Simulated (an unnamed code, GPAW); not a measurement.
# Te2Mo (model structure): what the settings do to the optical spectrum, part 2 of 2

How far do the settings move the optical read-outs of Te2Mo (model structure)? The cell was made here by substitution or stacking, whether or not such a phase is known. The cell is first relaxed with the unnamed code.

GPAW 26.7.0; DFT, LDA, plane-wave PAW (GPAW data sets), scalar-relativistic, RPA, optical limit.

So far. Step 3 (Ground state): There is a gap, 1.53 eV on this mesh (points off the mesh can give less), so no carriers' term is needed. Step 6 (Scissors of 0.5 eV): The static polarisability goes from 9.06 to 7.77 Å and the strongest peak goes from 3.44 to 3.94 eV.

**7. Tetrahedron sum**

Another way to do the sum over the zone.

Contents of df.py:

```python
from gpaw.response.df import DielectricFunction

df = DielectricFunction('full.gpw', frequencies={'type': 'nonlinear', 'domega0': 0.03, 'omega2': 8},
                        ecut=80,
                        eta=0.15,
                        nbands=48,
                        truncation='2D',
                        integrationmode='tetrahedron integration',
                        txt='df.txt')
for direction in ['x']:
    df.get_polarizability(xc='RPA', direction=direction, filename=f'df_{direction}.csv')
```

Launch:

```console
> OMP_NUM_THREADS=1 python df.py
```

Numbers of over 12 decimals in the logs are rounded to 6 here.

What it wrote:

```text
Using integrator: TetrahedronIntegrator
NonLinearFrequencyDescriptor(from 0.000 to 81.130 eV, 521 points)
Nonperiodic BCs:  [False False  True]
Using integrator: TetrahedronIntegrator
NonLinearFrequencyDescriptor(from 0.000 to 81.130 eV, 521 points)
Nonperiodic BCs:  [False False  True]

Calculating chi0 body with:
    Ground state adapter containing:
    Number of spins: 1
    Number of kpoints: 576
    Number of irreducible kpoints: 61
    Number of completely occupied states: 13
    Number of partially occupied states: 13

    Linear response parametrization:
    q_c: [0.0, 0.0, 0.0]
    Number of frequency points: 521
    Planewave cutoff: 80.0
    Number of bands: 48
    Number of planewaves: 347
    Broadening (eta): 0.15

Integrating chi0 body.

Symmetries of q_c:
    Direct symmetries (Uq -> q): 12
    Indirect symmetries (TUq -> q): 12
In total 24 allowed symmetries.

61 groups of equivalent kpoints. 89.409722% reduction.

--- standard output ---
[traceback left out]
scipy.spatial._qhull.QhullError: QH6154 Qhull precision error: Initial simplex is flat (facet 2 is coplanar with the interior point)

While executing:  | qhull i Qt
Options selected for Qhull 2020.2.r 2020/08/31:
  run-id 271839597  incidence  Qtriangulate  _pre-merge  _zero-centrum
  _max-width 0.21  Error-roundoff 8.3e-16  _one-merge 5.8e-15
  _near-inside 2.9e-14  Visible-distance 1.7e-15  U-max-coplanar 1.7e-15
  Width-outside 3.3e-15  _wide-facet 9.9e-15  _maxoutside 6.6e-15

The input to qhull appears to be less than 3 dimensional, or a
computation has overflowed.

Qhull could not construct a clearly convex simplex from points:
- p4(v4):  0.52 -0.21  0.17
- p1(v3):  0.56 -0.14     0
- p3(v2):  0.64 -5.2e-10     0
- p0(v1):  0.52 -0.21     0

The center point is coplanar with a facet, or a vertex is coplanar
with a neighboring facet.  The maximum round off error for
computing distances is 8.3e-16.  The center point, facets and distances
to the center point are as follows:

center point   0.5594  -0.1384  0.04305

facet p1 p3 p0 distance= -0.043
facet p4 p3 p0 distance= 1.4e-17
facet p4 p1 p0 distance= -2.8e-17
facet p4 p1 p3 distance= 2.7e-17

These points either have a maximum or minimum x-coordinate, or
they maximize the determinant for k coordinates.  Trial points
are first selected from points that maximize a coordinate.

The min and max coordinates for each dimension are:
  0:    0.5195    0.6393  difference= 0.1199
  1:   -0.2076  -2.225e-308  difference= 0.2076
  2:         0    0.1722  difference= 0.1722

If the input should be full dimensional, you have several options that
may determine an initial simplex:
  - use 'QJ'  to joggle the input and make it full dimensional
  - use 'QbB' to scale the points to the unit cube
  - use 'QR0' to randomly rotate the input for different maximum points
  - use 'Qs'  to search all points for the initial simplex
  - use 'En'  to specify a maximum roundoff error less than 8.3e-16.
  - trace execution with 'T3' to see the determinant for each point.

If the input is lower dimensional:
  - use 'QJ' to joggle the input and make it full dimensional
  - use 'Qbk:0Bk:0' to delete coordinate k from the input.  You should
    pick the coordinate with the least range.  The hull will have the
    correct topology.
  - determine the flat containing the points, rotate the points
    into a coordinate plane, and delete the other coordinates.
  - add one or more points to make the input full dimensional.
```

The run ended with an error.

**8. Broadening, 0.3 eV**

The broadening is typed; it stands in for lifetimes and for the finite mesh, and it sets peak heights.

Edit df.py of step 7 so:

```diff
@@ -4,6 +4,5 @@
                         ecut=80,
-                        eta=0.15,
+                        eta=0.3,
                         nbands=48,
                         truncation='2D',
-                        integrationmode='tetrahedron integration',
                         txt='df.txt')
```

Launch:

```console
> OMP_NUM_THREADS=1 python df.py
```

What it wrote:

```text
Using integrator: PointIntegrator
NonLinearFrequencyDescriptor(from 0.000 to 81.130 eV, 521 points)
Nonperiodic BCs:  [False False  True]
Using integrator: PointIntegrator
NonLinearFrequencyDescriptor(from 0.000 to 81.130 eV, 521 points)
Nonperiodic BCs:  [False False  True]

Calculating chi0 body with:
    Ground state adapter containing:
    Number of spins: 1
    Number of kpoints: 576
    Number of irreducible kpoints: 61
    Number of completely occupied states: 13
    Number of partially occupied states: 13

    Linear response parametrization:
    q_c: [0.0, 0.0, 0.0]
[...]
Calculating chi0 optical extensions with:
    Ground state adapter containing:
    Number of spins: 1
    Number of kpoints: 576
    Number of irreducible kpoints: 61
    Number of completely occupied states: 13
    Number of partially occupied states: 13

    Linear response parametrization:
    Number of frequency points: 521
    Planewave cutoff: 80.0
    Number of bands: 48
    Number of planewaves: 347
    Broadening (eta): 0.3
Integrating chi0 head and wings.

Symmetries of q_c:
    Direct symmetries (Uq -> q): 12
    Indirect symmetries (TUq -> q): 12
In total 24 allowed symmetries.

61 groups of equivalent kpoints. 89.409722% reduction.

Integral kind: spectral function wings
```

This step gave:

| Property | Result |
| --- | --- |
| static polarisability along x | 8.970 Å |
| strongest absorbance peak | 3.465 eV |
| peak absorbance | 17.31 % |

The absorbance of the free sheet has structure finer than the step of the table below, so its rows give means over 0.5 eV, whole bins alone (the curve runs from 0 to 15.0 eV). Peaks (eV: height): base run 1.88: 12.3, 3.43: 19.0, 5.08: 18.5, 8.64: 15.1; broadening, 0.3 eV 3.47: 17.3, 8.83: 14.1.

The runs together. Table of absorbance of the free sheet by photon energy; means over each step:

```tsv
photon energy (eV)	base run (%)	broadening, 0.3 eV (%)
0.5	0.0908	0.171
1.0	0.727	1.07
1.5	4.66	4.58
2.0	10.5	9.07
2.5	10.7	10.8
3.0	17.0	15.4
3.5	18.6	17.1
4.0	15.1	15.3
4.5	15.4	15.2
5.0	17.6	16.3
5.5	13.4	13.4
6.0	8.49	9.58
6.5	8.09	8.69
7.0	8.00	8.40
7.5	7.50	8.39
8.0	10.7	10.7
8.5	13.9	13.2
9.0	14.8	13.9
9.5	12.7	12.5
10.0	11.0	10.9
10.5	8.70	9.02
11.0	7.51	7.96
11.5	7.76	7.73
12.0	6.65	7.01
12.5	6.94	6.93
13.0	6.40	6.50
13.5	5.97	6.05
14.0	5.37	5.48
14.5	4.60	4.85
```

The static polarisability goes from 9.06 to 8.97 Å and the strongest peak goes from 3.44 to 3.46 eV.

**9. Runs side by side**

Missteps, static runs and runs along another axis are left out of this table.

Results by setting:

```tsv
no.	run	static polarisability along x (Å)	strongest absorbance peak (eV)
1	dielectric function, RPA	9.064	3.442
2	scissors of 0.5 eV	7.768	3.940
3	broadening, 0.3 eV	8.970	3.465
```

**10. What came out**

| Property | Result |
| --- | --- |
| static polarisability along x | 9.06 Å |
| strongest absorbance peak | 3.44 eV |
| peak absorbance | 19.0 % |

In words: The static polarisability moves most in “scissors of 0.5 eV” (-14 %) and “broadening, 0.3 eV” (-1 %). In the base run the highest peak of the absorbance is 19.0 % of normally incident light, at 3.44 eV (E ∥ x, up to 15 eV). Across the runs of step 9 the static polarisability along x runs from 7.77 Å (scissors of 0.5 eV) to 9.06 Å (dielectric function, RPA). Excitons and phonon-assisted transitions are missing; LDA gaps are as a rule too small, which pulls the onset down and the polarisability up. Spin-orbit coupling is left out although heavy atoms are present. The sum runs over mesh points, so small or evenly spaced maxima can still be ripples of the mesh. GPAW gives the polarisability directly, with the Coulomb interaction cut off across the sheet. In this version of GPAW the matrix elements of the optical limit are incomplete, which can lower ε − 1 by up to a tenth where first-row anions or d states rule, and shift it by more in d metals. Besides steps told in other documents, this task had 1 step that the program refused or didn't finish; those not told in a step above aren't shown.

[Machine, clock and banner lines and Python warnings are left out of the logs.]

[Logs are printed without paths, hosts, clocks, repeated set-up lines and the standing remarks that a program may print on its own settings, such as how far it seeks lower states.]

[Hosts, paths, dates, database ids (printed as entryN), source tags and the programs' standing remarks are cut or masked in the printed files.]
